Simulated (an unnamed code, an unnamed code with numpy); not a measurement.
# Carriers in TiO2, part 2 of 3

Wanted: the gap, valleys, effective masses and constant-relaxation-time transport of TiO2.

unnamed code; DFT PBEsol, scalar-relativistic, plane waves, PAW; PAW set soft_1.

So far, gap on the ground-state mesh (eV): step 2 (a first look on a coarse mesh) 2.26; step 3 (relaxing the structure) 2.25; step 4 (tight relaxation) 2.25; step 8 (curvature at the band edges) 2.25.

### Step 9. Boltzmann transport at constant relaxation time

The bands are interpolated by star functions and summed on a fine mesh. With rigid bands and one relaxation time τ, the Seebeck coefficient is free of τ and the conductivities scale with it.

This step: DFT PBEsol, scalar-relativistic, plane waves, PAW; PAW set soft_1 (unnamed code with numpy post-processing).

This step gave:

| Item | Value |
| --- | --- |
| hole density-of-states mass at 300 K | 4.1 m_e, all valleys |
| electron density-of-states mass at 300 K | 3.24 m_e, all valleys; rough where light |
| gap used | 2.250 eV |

Rigid bands, constant relaxation time; rows that the mesh does not resolve are left out. Transport, by row, the first 40 of 48 rows:

```
T (K)  doping (cm^-3, + holes)  mu - E_VBM (eV)  S x (uV/K)  S y (uV/K)  S z (uV/K)  sigma/tau x (1/(Ω m s))  sigma/tau y (1/(Ω m s))  sigma/tau z (1/(Ω m s))  kappa_e/tau x (W/(m K s))  kappa_e/tau y (W/(m K s))  kappa_e/tau z (W/(m K s))  S² sigma/tau x (W/(m K² s))  S² sigma/tau y (W/(m K² s))  S² sigma/tau z (W/(m K² s))  R_H, B along z (cm³/C)  Lorenz number (1e-8 V²/K²)  conductivity mass (m_e)  minority/majority carriers  mean S with tau ~ 1/DOS (uV/K)
  300                 -1.00e21            2.329      -137.3      -128.4      -203.6                  1.33e19                  1.02e19                  2.64e18                    7.43e13                    6.83e13                    2.20e13                      2.50e11                      1.69e11                      1.10e11                -0.00602                         2.1                     3.23                    1.60e-40                           -62.6
  300                 -3.00e20             2.28      -217.5      -189.7      -250.2                  4.31e18                  3.74e18                  7.78e17                    2.56e13                    2.46e13                    8.24e12                      2.04e11                      1.34e11                      4.87e10                  -0.021                        2.21                     2.87                    3.40e-39                          -103.8
  300                 -1.00e20            2.245      -299.6      -265.2      -309.9                  1.48e18                  1.37e18                  2.79e17                    9.06e12                    8.75e12                    2.97e12                      1.33e11                      9.62e10                      2.68e10                 -0.0633                        2.22                      2.7                    4.10e-38                          -179.7
  300                 -3.00e19            2.211      -397.8        -361      -398.9                  4.47e17                  4.27e17                  8.73e16                    2.77e12                    2.68e12                    9.08e11                      7.08e10                      5.57e10                      1.39e10                  -0.211                         2.2                     2.64                    5.00e-37                          -276.7
  300                 -1.00e19            2.181      -490.7      -453.3      -489.2                  1.50e17                  1.44e17                  2.95e16                    9.29e11                    8.98e11                    3.04e11                      3.60e10                      2.96e10                       7.06e9                  -0.633                         2.2                     2.62                    4.70e-36                          -369.4
  300                 -3.00e18             2.15      -593.8      -556.2      -591.3                  4.49e16                  4.34e16                  8.89e15                    2.79e11                    2.70e11                    9.13e10                      1.58e10                      1.34e10                       3.11e9                   -2.11                         2.2                     2.61                    5.30e-35                          -472.5
  300                 -1.00e18            2.122      -688.3      -650.7      -685.6                  1.50e16                  1.45e16                  2.97e15                    9.32e10                    9.00e10                    3.04e10                       7.09e9                       6.13e9                       1.39e9                   -6.33                         2.2                     2.61                    4.80e-34                            -567
  300                 -1.00e17            2.062      -886.7        -849      -883.8                  1.50e15                  1.45e15                  2.97e14                     9.32e9                     9.01e9                     3.05e9                       1.18e9                       1.04e9                       2.32e8                   -63.3                         2.2                     2.61                    4.80e-32                          -765.3
  300                  1.00e17           0.1975       892.3         912       893.7                  1.26e15                  1.73e15                  1.40e15                     6.27e9                     8.96e9                     7.46e9                       1.00e9                       1.44e9                       1.12e9                      49                        1.72                     1.92                    4.80e-32                           851.2
  300                  1.00e18            0.138       693.9       713.6       695.3                  1.26e16                  1.73e16                  1.40e16                    6.27e10                    8.96e10                    7.46e10                       6.08e9                       8.81e9                       6.79e9                     4.9                        1.72                     1.92                    4.80e-34                           652.8
  300                  3.00e18           0.1095       599.3         619       600.8                  3.78e16                  5.19e16                  4.21e16                    1.88e11                    2.69e11                    2.24e11                      1.36e10                      1.99e10                      1.52e10                    1.63                        1.72                     1.92                    5.30e-35                           558.4
  300                  1.00e19           0.0782       495.6       515.3       497.3                  1.26e17                  1.73e17                  1.40e17                    6.28e11                    8.97e11                    7.45e11                      3.10e10                      4.60e10                      3.47e10                    0.49                        1.72                     1.92                    4.70e-36                           455.5
  300                  3.00e19           0.0491       401.3       420.9       403.4                  3.78e17                  5.21e17                  4.20e17                    1.89e12                    2.70e12                    2.23e12                      6.09e10                      9.23e10                      6.84e10                   0.163                        1.72                     1.92                    5.10e-37                             363
  300                  1.00e20           0.0158       298.8       318.1       302.2                  1.26e18                  1.75e18                  1.39e18                    6.38e12                    9.06e12                    7.43e12                      1.12e11                      1.77e11                      1.27e11                  0.0487                        1.73                     1.92                    4.20e-38                           266.2
  300                  3.00e20          -0.0187       208.1       225.6       213.3                  3.71e18                  5.37e18                  4.12e18                    1.97e13                    2.79e13                    2.24e13                      1.61e11                      2.73e11                      1.88e11                   0.016                        1.76                     1.92                    3.70e-39                           186.5
  300                  1.00e21           -0.071       119.5       127.8       123.7                  1.17e19                  1.86e19                  1.34e19                    7.00e13                    1.01e14                    7.76e13                      1.67e11                      3.04e11                      2.05e11                 0.00456                         1.9                     1.93                    1.50e-40                           113.3
  600                 -1.00e21             2.29        -199      -204.8        -273                  1.13e19                  8.98e18                  3.67e18                    9.17e13                    9.00e13                    4.07e13                      4.47e11                      3.77e11                      2.74e11                -0.00617                        1.55                     3.53                    3.90e-20                          -137.3
  600                 -3.00e20            2.216        -297      -296.3      -370.6                  3.56e18                  2.89e18                  1.05e18                    2.90e13                    2.95e13                    1.28e13                      3.14e11                      2.54e11                      1.44e11                  -0.021                        1.59                     3.38                    5.30e-19                            -217
  600                 -1.00e20            2.156      -389.5      -386.3      -461.9                  1.20e18                  9.90e17                  3.44e17                    9.86e12                    1.02e13                    4.39e12                      1.83e11                      1.48e11                      7.35e10                 -0.0633                         1.6                     3.33                    5.10e-18                          -303.7
  600                 -3.00e19            2.092      -492.4      -488.2      -564.2                  3.63e17                  3.00e17                  1.03e17                    2.98e12                    3.09e12                    1.33e12                      8.81e10                      7.16e10                      3.28e10                  -0.211                        1.61                     3.31                    5.80e-17                          -404.5
  600                 -1.00e19            2.035      -586.8      -582.4      -658.5                  1.21e17                  1.00e17                  3.43e16                    9.96e11                    1.03e12                    4.45e11                      4.18e10                      3.40e10                      1.49e10                  -0.635                        1.61                      3.3                    5.30e-16                          -498.4
  600                 -3.00e18            1.973      -690.5      -685.9      -762.1                  3.64e16                  3.02e16                  1.03e16                    2.99e11                    3.10e11                    1.34e11                      1.74e10                      1.42e10                       5.97e9                   -2.12                        1.61                      3.3                    5.90e-15                          -601.8
  600                 -1.00e18            1.916      -785.1      -780.6      -856.7                  1.21e16                  1.00e16                  3.43e15                    9.97e10                    1.03e11                    4.46e10                       7.49e9                       6.12e9                       2.51e9                   -6.35                        1.61                      3.3                    5.30e-14                          -696.4
  600                 -1.00e17            1.797      -983.5        -979       -1055                  1.21e15                  1.00e15                  3.43e14                     9.97e9                    1.03e10                     4.46e9                       1.17e9                       9.63e8                       3.81e8                   -63.5                        1.61                      3.3                    5.30e-12                          -894.8
  600                  1.00e17           0.4546       971.3       974.7       970.4                  1.20e15                  1.81e15                  1.35e15                    1.17e10                    1.57e10                    1.22e10                       1.13e9                       1.72e9                       1.27e9                    44.9                        1.52                     1.94                    5.30e-12                           950.7
  600                  1.00e18           0.3355       772.9       776.3         772                  1.20e16                  1.81e16                  1.35e16                    1.17e11                    1.57e11                    1.22e11                       7.14e9                      1.09e10                       8.04e9                    4.49                        1.52                     1.94                    5.30e-14                           752.3
  600                  3.00e18           0.2787       678.2       681.6       677.4                  3.58e16                  5.44e16                  4.05e16                    3.52e11                    4.73e11                    3.65e11                      1.65e10                      2.53e10                      1.86e10                     1.5                        1.52                     1.94                    5.90e-15                           657.6
  600                  1.00e19           0.2162       574.5       577.9       573.7                  1.19e17                  1.81e17                  1.35e17                    1.17e12                    1.58e12                    1.22e12                      3.94e10                      6.05e10                      4.44e10                   0.448                        1.52                     1.94                    5.30e-16                             554
  600                  3.00e19           0.1589         480       483.2       479.1                  3.58e17                  5.44e17                  4.04e17                    3.53e12                    4.74e12                    3.65e12                      8.25e10                      1.27e11                      9.29e10                   0.149                        1.52                     1.94                    5.80e-17                           459.7
  600                  1.00e20            0.095       376.8       379.4       375.8                  1.19e18                  1.82e18                  1.35e18                    1.18e13                    1.59e13                    1.22e13                      1.69e11                      2.61e11                      1.90e11                  0.0447                        1.53                     1.94                    5.10e-18                           357.3
  600                  3.00e20           0.0331       283.6       284.8       282.1                  3.56e18                  5.46e18                  4.03e18                    3.59e13                    4.85e13                    3.69e13                      2.86e11                      4.43e11                      3.21e11                  0.0148                        1.55                     1.94                    5.10e-19                           265.9
  600                  1.00e21          -0.0471       184.9       181.4       181.3                  1.17e19                  1.83e19                  1.33e19                    1.24e14                    1.71e14                    1.27e14                      4.01e11                      6.02e11                      4.38e11                 0.00429                        1.62                     1.95                    3.20e-20                           169.7
  900                 -1.00e21            2.232      -234.5      -244.9      -300.6                  9.19e18                  7.58e18                  3.96e18                    8.59e13                    8.33e13                    4.57e13                      5.05e11                      4.55e11                      3.57e11                -0.00675                        1.15                     4.08                    3.80e-13                          -186.5
  900                 -3.00e20            2.131      -336.2      -344.8        -404                  2.87e18                  2.37e18                  1.16e18                    2.66e13                    2.63e13                    1.39e13                      3.25e11                      2.82e11                      1.90e11                 -0.0225                        1.16                     3.96                    4.70e-12                          -280.4
  900                 -1.00e20            2.043      -430.3      -438.1      -498.4                  9.70e17                  8.01e17                  3.85e17                    8.95e12                    8.93e12                    4.66e12                      1.80e11                      1.54e11                      9.56e10                 -0.0676                        1.16                     3.92                    4.30e-11                          -371.9
  900                 -3.00e19            1.949      -533.8      -541.3        -602                  2.92e17                  2.41e17                  1.15e17                    2.70e12                    2.70e12                    1.40e12                      8.32e10                      7.07e10                      4.17e10                  -0.225                        1.16                     3.91                    4.90e-10                          -474.4
  900                 -1.00e19            1.863      -628.4      -635.8      -696.6                  9.75e16                  8.06e16                  3.84e16                    8.99e11                    9.00e11                    4.68e11                      3.85e10                      3.26e10                      1.86e10                  -0.676                        1.16                     3.91                     4.40e-9                          -568.7
  900                 -3.00e18             1.77      -732.1      -739.5      -800.4                  2.93e16                  2.42e16                  1.15e16                    2.70e11                    2.70e11                    1.40e11                      1.57e10                      1.32e10                       7.37e9                   -2.25                        1.16                      3.9                     4.90e-8                          -672.4
  900                 -1.00e18            1.685      -826.7      -834.2        -895                  9.76e15                  8.06e15                  3.84e15                    9.00e10                    9.01e10                    4.68e10                       6.67e9                       5.61e9                       3.07e9                   -6.76                        1.16                      3.9                     4.40e-7                            -767
  900                 -1.00e17            1.506       -1025       -1032       -1093                  9.76e14                  8.06e14                  3.84e14                     9.39e9                     9.60e9                     5.13e9                       1.03e9                       8.59e8                       4.58e8                   -67.6                        1.24                      3.9                     4.40e-5                          -965.1
```

Measured cost of this study's runs, whether or not they are used above (unnamed code, PBEsol, TiO2, 12 atoms, cutoff 600 eV), all on 4 threads of Intel Xeon 6975P-C (Granite Rapids), shared host:

| run | k-mesh | dense mesh | runs | wall time |
| --- | --- | --- | --- | --- |
| SCF | 4×4×4 | – | 1 | 3.1 s |
| cell relaxation | 6×6×6 | – | 2 | 31 to 52 s each |
| SCF, dense-mesh levels and bands, from a saved state | 6×6×6 | 8×6×6 | 1 | 16 s |
| SCF and states at listed k-points, from a saved state | 6×6×6 | – | 3 | 8.4 to 19 s each |

Each time is that of one step. Some steps read the files of earlier runs, which need not all be listed here.

[end of part 2 of 3]

[Launcher and loader lines and one remark on files are left out of these logs.]

[Logs are printed without paths, hosts, clocks, repeated set-up lines and the standing remarks that a program may print on its own settings, such as how far it seeks lower states.]

[Hosts, paths, dates, database ids (printed as entryN), source tags and the programs' standing remarks are cut or masked in the printed files.]
